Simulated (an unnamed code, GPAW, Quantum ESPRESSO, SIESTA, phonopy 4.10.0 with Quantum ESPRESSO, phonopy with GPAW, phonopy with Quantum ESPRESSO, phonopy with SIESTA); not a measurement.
## CaO (Lime): bases and programs for finite displacements

Aim: the phonons of CaO (Lime) from the forces of several programs and bases.

Program: Quantum ESPRESSO 7.5. Level of theory: DFT PBE, scalar-relativistic, plane waves, JTH PAW pseudopotentials (first level). Results are calculated unless marked as measured.

### Step 1. Set-up

It takes space group Fm-3m (No. 225, cubic). Conventional cell: a = 4.813 Å, b = 4.813 Å, c = 4.813 Å, α = 90.00°, β = 90.00°, γ = 90.00°. Ca has 6 O at 2.41 Å nearest. Nearest to O lie 6 Ca at 2.41 Å. Farther neighbours and most contacts between anions are not listed.

Coordinates:

```cif
data_structure
_symmetry_space_group_name_H-M 'P 1'
_symmetry_Int_Tables_number 1
_cell_length_a 3.4033
_cell_length_b 3.4033
_cell_length_c 3.4033
_cell_angle_alpha 60.000
_cell_angle_beta 60.000
_cell_angle_gamma 60.000
_cell_volume 27.87
loop_
_atom_site_label
_atom_site_type_symbol
_atom_site_fract_x
_atom_site_fract_y
_atom_site_fract_z
_atom_site_occupancy
Ca1 Ca 0.00000 0.00000 0.00000 1
O2 O 0.50000 0.50000 0.50000 1
```

### Step 2. A probe with smearing

A cheap run with smearing and empty bands tells whether the crystal has a gap, which sets the smearing width and the k meshes later on.

This step: DFT PBE, scalar-relativistic, plane waves, PAW; PAW set soft_1 (unnamed code).

input.yaml reads:

```yaml
crystal:
  lattice:
    - [-2.4065, 0.0, 2.4065]
    - [0.0, 2.4065, 2.4065]
    - [-2.4065, 2.4065, 0.0]
  atoms:
    - { symbol: Ca, position: [0.0, 0.0, 0.0] }
    - { symbol: O, position: [0.5, 0.5, 0.5] }
kpoints:
  mp_grid: { grid: [6, 6, 6] }
hamiltonian:
  xc: pbe
  pseudopotentials: { kind: paw, paw: { folder: soft_1 } }
scf:
  occupations: { method: gaussian, width: 0.1 }
output:
  forces: true
  stress: true
  eigenvalues: true
```

Run with:

```console
dft run input.yaml --threads 4 --pin off --max-ram 9216MiB --backend cpu --events-out ev --progress --plain --runs-dir out
```

Numbers of over 12 decimals in the logs are rounded to 6 here.

The log of the run:

```text
Engine: dft, aarch64-unknown-linux-gnu
Pseudopotentials: kind: paw
Pseudopotential: Ca, paw, valence charge 10, recommended cutoff 420 eV (normal), soft_1/Ca.paw
Pseudopotential: O, paw, valence charge 6, recommended cutoff 420 eV (normal), soft_1/O.paw
Functional definition: PBE
  parameter kappa = 0.804
  parameter beta = 0.066725
  exchange = pbe_x(kappa = kappa, mu = beta*pi^2/3)
  correlation = pbe_c(beta = beta)
Crystal: 2 atoms, lattice volume = 27.873 Å³
Basis set: ecut = 420 eV, 537 PW (Γ), exchange–correlation on 48×48×48 points (8 copies of the dense FFT grid, shifted against one another)
Bands: 12, of which v1, the nominal top of the filled ones, is band 8 counted from 1 (7 counted from 0)
Symmetry: 48 space group operations
Space group: Fm-3m (ITA 225), of the structure as read, at distance tolerance 3.0e-5 Å
k-points: 16 of 216
Non-local potential: Ca, projectors of the file, l = 0: 3, l = 1: 2, l = 2: 2
[...]
E_aug_tail   = 0.000767  (compensation charges beyond the density's cutoff)
  E_ewald      = -1128.379897
  E_smearing   = -0.000000  (= −TS)
  E_closure    = 0.000000  (closes the sum)
  Σ components = -2387.727275   (vs F -2387.727275, Δ=0.00e0)
--- Forces (eV/Å), atoms counted from 1 ---
  atom   1  Ca     0.00000000     0.00000000    -0.00000000
  atom   2  O     -0.00000000     0.00000000    -0.00000000
  max |Σ_I F_I| component: 1.49e-29 eV/Å
--- Stress (GPa, compression-positive) ---
        1.191038       0.000000      -0.000000
        0.000000       1.191038       0.000000
        0.000000       0.000000       1.191038
  P = ⅓ Tr σ = 1.1910 GPa (11.910 kbar)
--- Band table (eV; the first three rows and the last of 16) ---
  k-point 0: bands = [... 4 lower, -7.8508, 7.6572, 7.6572, 7.6572, 12.3540, 13.8839, 13.8839, 13.8839]
  k-point 1: bands = [... 4 lower, -7.4978, 6.8053, 7.3126, 7.3126, 13.4576, 13.8597, 14.3369, 14.3369]
  k-point 2: bands = [... 4 lower, -6.9290, 5.5580, 6.7271, 6.7271, 14.1849, 15.3755, 15.3771, 15.3771]
  k-point 15: bands = [... 4 lower, -7.3317, 6.4463, 6.5941, 6.8507, 12.6853, 15.3096, 15.9682, 17.1658]
[key lines of the parts left out:]
SCF converged after 7 iterations
Free energy (F): -2387.727275 eV
Fermi energy:    9.484790 eV
```

The job ended after 0.27 s (4 threads of Arm Neoverse V1, shared host; peak memory 0.25 GiB; 0.69 s of CPU time).

Numbers from this step:

```
pressure          : 1.191 GPa
gap on the k-mesh : 3.655 eV
volume per atom   : 13.94 Å³
```

A gap of 3.7 eV opens on this mesh, so the crystal is taken as an insulator; the start stands at 1.2 GPa.

### Step 3. Relaxing the cell, Quantum ESPRESSO PBE

A level has its own equilibrium cell, which is sought here; levels that aren't relaxed below take the first one's cell. Plane waves with JTH PAW potentials: the basis doesn't move with the atoms and converges with the cutoff.

This step: DFT PBE, scalar-relativistic, plane waves, JTH PAW pseudopotentials (Quantum ESPRESSO 7.5).

relax.py reads:

```python
import os
import numpy as np
from ase.io import read, write
from ase.calculators.espresso import Espresso, EspressoProfile
from ase.constraints import FixSymmetry
from ase.optimize import BFGS
from ase.filters import FrechetCellFilter

def calculator(label):
    return Espresso(profile=EspressoProfile(command='mpirun -n 4 pw.x -nk 4', pseudo_dir=os.path.abspath('pseudo')), directory=label,
                    pseudopotentials={'Ca': 'Ca.upf', 'O': 'O.upf'}, kpts=(8, 8, 8),
                    input_data=dict(ecutwfc=68.0, ecutrho=340.0, occupations='smearing', smearing='gaussian', degauss=0.002, conv_thr=1e-10,
                                    mixing_beta=0.7, electron_maxstep=200, tprnfor=True, tstress=True))

atoms = read('POSCAR')
atoms.set_constraint(FixSymmetry(atoms, symprec=1e-3))
atoms.calc = calculator('relax')
opt = BFGS(FrechetCellFilter(atoms), trajectory='relax.traj')
if not opt.run(fmax=0.002, steps=80):
    raise RuntimeError('relaxation not converged')
print('cell', atoms.cell.cellpar().round(4), 'volume per atom', round(atoms.get_volume() / len(atoms), 4))
```

POSCAR reads:

```
Ca O 
 1.0000000000000000
    -2.4064999999999999    0.0000000000000000    2.4064999999999999
     0.0000000000000000    2.4064999999999999    2.4064999999999999
    -2.4064999999999999    2.4064999999999999    0.0000000000000000
 Ca  O  
   1   1
Direct
 -0.0000000000000000  0.0000000000000000 -0.0000000000000000
  0.5000000000000000  0.5000000000000000  0.5000000000000000
```

Run with:

```console
python relax.py
```

The log of the run:

```text
[clock times left out]
Step          Energy          fmax
BFGS:    0    -2387.521803        0.090058
BFGS:    1    -2387.522150        0.071745
BFGS:    2    -2387.522891        0.000943
cell [ 3.4141  3.4141  3.4141 60.     60.     60.    ] volume per atom 14.0695
```

Relaxation path:

```
step  energy less that of the first step (eV)  volume (Å³)
   1                                   0.0000        27.87
   2                                  -0.0003        27.93
   3                                  -0.0011        28.14
```

```
conventional cell, symmetrised  before  after  change
                         a (Å)   4.813  4.828  +0.3 %
                         b (Å)   4.813  4.828  +0.3 %
                         c (Å)   4.813  4.828  +0.3 %
              volume (Å³/atom)   13.94  14.07  +1.0 %
```

Final coordinates:

```
CELL_PARAMETERS angstrom
-2.41412 0.00000 2.41412
0.00000 2.41412 2.41412
-2.41412 2.41412 0.00000
ATOMIC_POSITIONS crystal
Ca 0.00000 0.00000 0.00000
O 0.50000 0.50000 0.50000
```

Worked out from the results:

```
volume per atom : 14.07 Å³
```

The cutoff is raised for this step, since the stress converges more slowly than the forces and a low one would shrink the cell.

### Step 4. Displaced cells, Quantum ESPRESSO PBE (own cell)

Moving one atom of a 2×2×2 supercell by 0.02 Å and reading all forces gives a row of force constants; symmetry keeps the number of cells small.

forces.py reads:

```python
import os
import numpy as np
from ase.io import read, write
from ase.calculators.espresso import Espresso, EspressoProfile
from glob import glob

def calculator(label):
    return Espresso(profile=EspressoProfile(command='mpirun -n 4 pw.x -nk 4', pseudo_dir=os.path.abspath('pseudo')), directory=label,
                    pseudopotentials={'Ca': 'Ca.upf', 'O': 'O.upf'}, kpts=(4, 4, 4),
                    input_data=dict(ecutwfc=50.0, ecutrho=250.0, occupations='smearing', smearing='gaussian', degauss=0.002, conv_thr=1e-10,
                                    mixing_beta=0.7, electron_maxstep=200, tprnfor=True, tstress=False))

forces = []
for name in sorted(glob('POSCAR-*')):
    atoms = read(name, format='vasp')
    atoms.calc = calculator(name.replace('POSCAR', 'disp'))
    forces.append(atoms.get_forces())
    print(name, 'energy', round(atoms.get_potential_energy(), 6), 'eV  largest force', round(float(abs(forces[-1]).max()), 5), 'eV/A', flush=True)
np.save('forces.npy', np.array(forces))
```

POSCAR reads:

```
Ca O 
 1.0000000000000000
    -2.4141246999999986    0.0000000000000000    2.4141246999999981
     0.0000000000000000    2.4141246999999972    2.4141246999999977
    -2.4141246999999986    2.4141246999999981    0.0000000000000000
 Ca  O  
   1   1
Direct
 -0.0000000000000000  0.0000000000000000  0.0000000000000000
  0.4999999999999999  0.5000000000000000  0.5000000000000001
```

displace.py reads:

```python
import phonopy
from phonopy.interface.calculator import read_crystal_structure, write_supercells_with_displacements

cell, info = read_crystal_structure('POSCAR', interface_mode='vasp')
ph = phonopy.Phonopy(cell, supercell_matrix=[2, 2, 2], primitive_matrix='P')
ph.generate_displacements(distance=0.02)
write_supercells_with_displacements('vasp', ph.supercell, ph.supercells_with_displacements)
ph.save('phonopy_disp.yaml')
print(len(ph.supercells_with_displacements), 'displaced supercells of', len(ph.supercell), 'atoms')
```

Run with:

```console
python displace.py
python forces.py
```

The log of the run:

```text
POSCAR-001 energy -19099.968247 eV  largest force 0.11503 eV/A
POSCAR-002 energy -19099.968626 eV  largest force 0.08822 eV/A
```

Hardware: 4 MPI ranks.

The largest force components lie between 0.088 and 0.12 eV/Å. The forces are taken at 50 Ry, well under the cutoff of the relaxation, so they carry a larger basis error.

### Step 5. From forces to phonons, Quantum ESPRESSO PBE (own cell)

Forces over shifts give the constants, symmetry fills in the rest, and the drift of the forces is removed so that the acoustic modes vanish at Γ. Only wavevectors that fit the supercell are exact.

phonons.py reads:

```python
import numpy as np
import phonopy

ph = phonopy.load('phonopy_disp.yaml', produce_fc=False, is_nac=False)
f = np.load('forces.npy')
ph.forces = f - f.mean(axis=1, keepdims=True)
ph.produce_force_constants()
ph.symmetrize_force_constants()
ph.run_mesh([2, 2, 2], is_gamma_center=True)
for q, w, x in zip(ph.mesh.qpoints, ph.mesh.weights, ph.mesh.frequencies):
    print('q', np.round(q, 4), 'weight', w, 'THz', np.round(x, 3))
ph.run_mesh([15, 15, 15], is_gamma_center=True)
ph.run_thermal_properties(temperatures=[100, 300], cutoff_frequency=0.05)
for t, F, S, C in zip(*ph.thermal_properties.thermal_properties):
    print(f'T {t:.0f} K  F {F:.3f} kJ/mol  S {S:.3f} J/K/mol  Cv {C:.3f} J/K/mol')
```

Run with:

```console
python phonons.py
```

The log of the run:

```text
q [0. 0. 0.] weight 1 THz [-0.     0.     0.     7.675  7.675  7.675]
q [-0.5  0.   0. ] weight 4 THz [ 5.049  5.049  8.756  8.756 10.874 13.788]
q [-0.5 -0.5  0. ] weight 3 THz [ 5.927  5.927  8.355  8.513  8.513 11.476]
T 100 K  F 9.576 kJ/mol  S 7.566 J/K/mol  Cv 17.485 J/K/mol
T 300 K  F 4.381 kJ/mol  S 42.698 J/K/mol  Cv 42.997 J/K/mol
```

Worked out from the results:

- share of modes beyond 3i cm⁻¹ on the dense interpolated mesh: 0
- mean frequency: 272.6 cm⁻¹
- Debye temperature (second moment): 527 K
- logarithmic mean frequency: 259 cm⁻¹
- lowest frequency on the path: 0 cm⁻¹
- highest optical zone-centre mode (no LO-TO term): 256.0 cm⁻¹
- lowest optical zone-centre mode: 256.0 cm⁻¹
- lowest mode on the q mesh (acoustic ones at the zone centre apart): 168.4 cm⁻¹
- zero-point energy per atom: 50.69 meV
- heat capacity at 300 K: 21.50 J/(mol atoms K)
- vibrational entropy at 300 K: 21.36 J/(mol atoms K)

No LO-TO term; unit eigenvectors of the mass-weighted matrix. The modes at Γ (shares of kinetic energy by element, %):

```
mode  frequency (cm⁻¹)  symmetry  Ca %  O %
   1               0.0       T1u    71   29
   2               0.0       T1u    71   29
   3               0.0       T1u    71   29
   4             256.0       T1u    29   71
   5             256.0       T1u    29   71
   6             256.0       T1u    29   71
```

Displacements in mode 4 (256.0 cm⁻¹), the largest set to 1:
```
Ca1  0.00 -0.40 -0.37
O2   0.00  1.00  0.92
```

Frequencies (cm⁻¹) at each irreducible wavevector; negative means imaginary. Frequencies by wavevector:

```
q (fractions)  star  mode 1  mode 2  mode 3  mode 4  mode 5  mode 6
        0 0 0     1       0       0       0     256     256     256
     -0.5 0 0     4   168.4   168.4   292.1   292.1   362.7   459.9
  -0.5 -0.5 0     3   197.7   197.7   278.7     284     284   382.8
```

Phonopy, no LO-TO term. Phonon branches along the path, in cm⁻¹:

```
    point  branch 1  branch 2  branch 3  branch 4  branch 5  branch 6
        Γ         0         0         0       256       256       256
  halfway       164       164       215       291       291       343
        X       198       198       279       284       284       383
  halfway       196       220       279       282       303       380
        U       188       264       276       278       346       371
jump to K       188       264       276       278       346       371
  halfway       109       197       268       268       313       377
        Γ         0         0         0       256       256       256
  halfway       118       118       259       275       275       370
        L       168       168       292       292       363       460
  halfway       179       221       286       319       329       416
        W       219       263       263       302       350       350
  halfway       209       225       278       293       307       376
        X       198       198       279       284       284       383
```

The phonon branches as a text plot (rows in cm⁻¹):

```
    450 |                                       *****
    431 |                                      *     *
    412 |                                     *       *
    393 |                   ****             *         *
    374 |        ***********    *           *           *   *****
    355 |       *           **   *              *****    ***
    335 |     **         *    **  *        *   *     ****  **
    316 |    *          *       *         *   *      **      *
    297 |   *  *****  **    **** * *     *   *  *****  *********
    278 |  ****    *************  ***   *  *****     **  *  *****
    259 |***     **      *  **  *********** *           ****
    240 |       *       *     *  *                     *    **
    220 |      *       *       *           *          *   *****
    201 |         *******       * *                  *  **    ***
    182 |     * **       ***              *        *****
    163 |    * *            **   * *           ******
    144 |     *               *   *      *    *
    125 |   **                 *            **
    105 |   *                   *  **      *
     86 |  *                     *      * *
     67 |  *                      * *    *
     48 | *                        * ** *
     29 | *                         ***
     10 |*                           ***
         Γ           X  U|K            Γ         L        W     X
```

The phonon density of states has structure finer than the step of the table below, so its rows give means over 20 cm⁻¹, whole bins alone (the curve runs from -10 to 483 cm⁻¹). Peaks (cm⁻¹: height): Ca 194.5: 0.0238, 278.2: 0.0207; O 287.5: 0.0593, 380.5: 0.0213.

Phonopy on the run's constants, 21x21x21 mesh, Gaussian sigma 3.5 cm-1. The phonon density of states by wavenumber; means over each step; values in 1/cm⁻¹/cell:

```
wavenumber (cm⁻¹)       Ca        O
                0   1.1e-5   4.7e-6
               20   8.6e-5   3.2e-5
               40   2.6e-4   9.3e-5
               60   6.9e-4   2.3e-4
               80  0.00136   3.9e-4
              100  0.00248   5.9e-4
              120  0.00420   7.8e-4
              140  0.00711   9.5e-4
              160   0.0141  0.00107
              180   0.0220  0.00105
              200   0.0195  0.00106
              220   0.0117   5.1e-4
              240   0.0105   3.8e-4
              260  0.00958  0.00487
              280   0.0172   0.0399
              300   0.0133   0.0270
              320  0.00724   0.0148
              340  0.00512   0.0112
              360  0.00183  0.00665
              380  0.00122   0.0172
              400   4.1e-4   0.0109
              420   1.2e-4  0.00610
              440   3.4e-5  0.00359
              460   1.7e-6   8.2e-4
```

Harmonic thermodynamic functions per atom, summed by phonopy over a mesh off the zone centre; melting is ignored. Thermodynamic functions:

```
T (K)  F_vib (meV/atom)  S (J/mol-atom/K)  C_V (J/mol-atom/K)
    0             50.69                 0                   0
   50             50.63             0.536               1.756
  100             49.62             3.792               8.746
  200             40.78             13.27               18.13
  300             22.67             21.36                21.5
  400             -2.91             27.77               22.91
  500            -34.47             32.96               23.61
  600            -70.95             37.31               24.01
  700            -111.6             41.03               24.25
  800            -155.8             44.28               24.41
  900            -203.2             47.16               24.52
 1000            -253.5             49.75                24.6
```

The lowest mode on the 2×2×2 mesh, acoustic ones at Γ apart, lies at 168 cm⁻¹.

### Step 6. The level's own cell, SIESTA PBE DZP

A level has its own equilibrium cell, which is sought here; levels that aren't relaxed below take the first one's cell. Strictly confined atomic orbitals (DZP) keep the basis small; forces then carry an error of the basis and a ripple from the real-space grid.

This step: DFT PBE, numerical atomic orbitals (DZP), PseudoDojo norm-conserving pseudopotentials converted to PSML (SIESTA 5.4.2).

relax.py reads:

```python
import os
import numpy as np
from ase.io import read, write
from ase.units import Rydberg
from ase.calculators.siesta import Siesta
from ase.calculators.siesta.parameters import Species
from ase.constraints import FixSymmetry
from ase.optimize import BFGS
from ase.filters import FrechetCellFilter

def calculator(label):
    return Siesta(label='siesta', directory=label, command='mpirun -n 4 siesta < PREFIX.fdf > PREFIX.out', xc='PBE', basis_set='DZP',
                  energy_shift=0.005 * Rydberg, mesh_cutoff=800 * Rydberg, spin='non-polarized', pseudo_path=os.path.abspath('pseudo'), symlink_pseudos=True,
                  species=[Species(symbol=e, basis_set='DZP', pseudopotential=e + '.psml') for e in ['Ca', 'O']],
                  fdf_arguments={'kgrid.MonkhorstPack': ['8 0 0 0.0', '0 8 0 0.0', '0 0 8 0.0'], 'SCF.DM.Tolerance': 1e-6, 'MaxSCFIterations': 200, 'SCF.MustConverge': True,
                                 'ElectronicTemperature': '0.01 eV', 'SCF.Mixer.Weight': 0.2, 'SCF.Mixer.History': 8, 'Diag.ParallelOverK': True,
                                 'Grid.CellSampling': ['0.5 0.5 0.0', '0.5 0.0 0.5', '0.0 0.5 0.5']})

atoms = read('POSCAR')
atoms.set_constraint(FixSymmetry(atoms, symprec=1e-3))
atoms.calc = calculator('relax')
opt = BFGS(FrechetCellFilter(atoms), trajectory='relax.traj')
if not opt.run(fmax=0.002, steps=80):
    raise RuntimeError('relaxation not converged')
print('cell', atoms.cell.cellpar().round(4), 'volume per atom', round(atoms.get_volume() / len(atoms), 4))
```

POSCAR is that of step 4.

Run with:

```console
python relax.py
```

The log of the run:

```text
[clock times left out]
Step          Energy          fmax
BFGS:    0    -1505.080425        0.718212
BFGS:    1    -1505.100134        0.564395
BFGS:    2    -1505.134458        0.059626
BFGS:    3    -1505.134881        0.004627
BFGS:    4    -1505.134883        0.000365
cell [ 3.5053  3.5053  3.5053 60.     60.     60.    ] volume per atom 15.2275
```

The steps of the relaxation:

```
step  energy less that of the first step (eV)  volume (Å³)
   1                                   0.0000        28.14
   2                                  -0.0197        28.58
   3                                  -0.0540        30.24
   4                                  -0.0545        30.44
   5                                  -0.0545        30.46
```

```
conventional cell, symmetrised  before  after  change
                         a (Å)   4.828  4.957  +2.7 %
                         b (Å)   4.828  4.957  +2.7 %
                         c (Å)   4.828  4.957  +2.7 %
              volume (Å³/atom)   14.07  15.23  +8.2 %
```

The relaxed structure:

```xyz
2
Lattice="-2.4786 0.0000 2.4786 0.0000 2.4786 2.4786 -2.4786 2.4786 0.0000" Properties=species:S:1:pos:R:3 pbc="T T T"
Ca    0.0000    0.0000    0.0000
O    -2.4786    2.4786    2.4786
```

Numbers from this step:

```
volume per atom : 15.23 Å³
```

Its volume is 8.2 % above that of the first level, more than one functional should allow: the basis or the potentials of one of the two are at fault.

(Part 1 of 3 ends here.)

[Host names and launcher messages were left out of these logs when they were recorded.]

[Logs are printed without paths, hosts, clocks, repeated set-up lines and the standing remarks that a program may print on its own settings, such as how far it seeks lower states.]

[Hosts, paths, dates, database ids (printed as entryN), source tags and the programs' standing remarks are cut or masked in the printed files.]
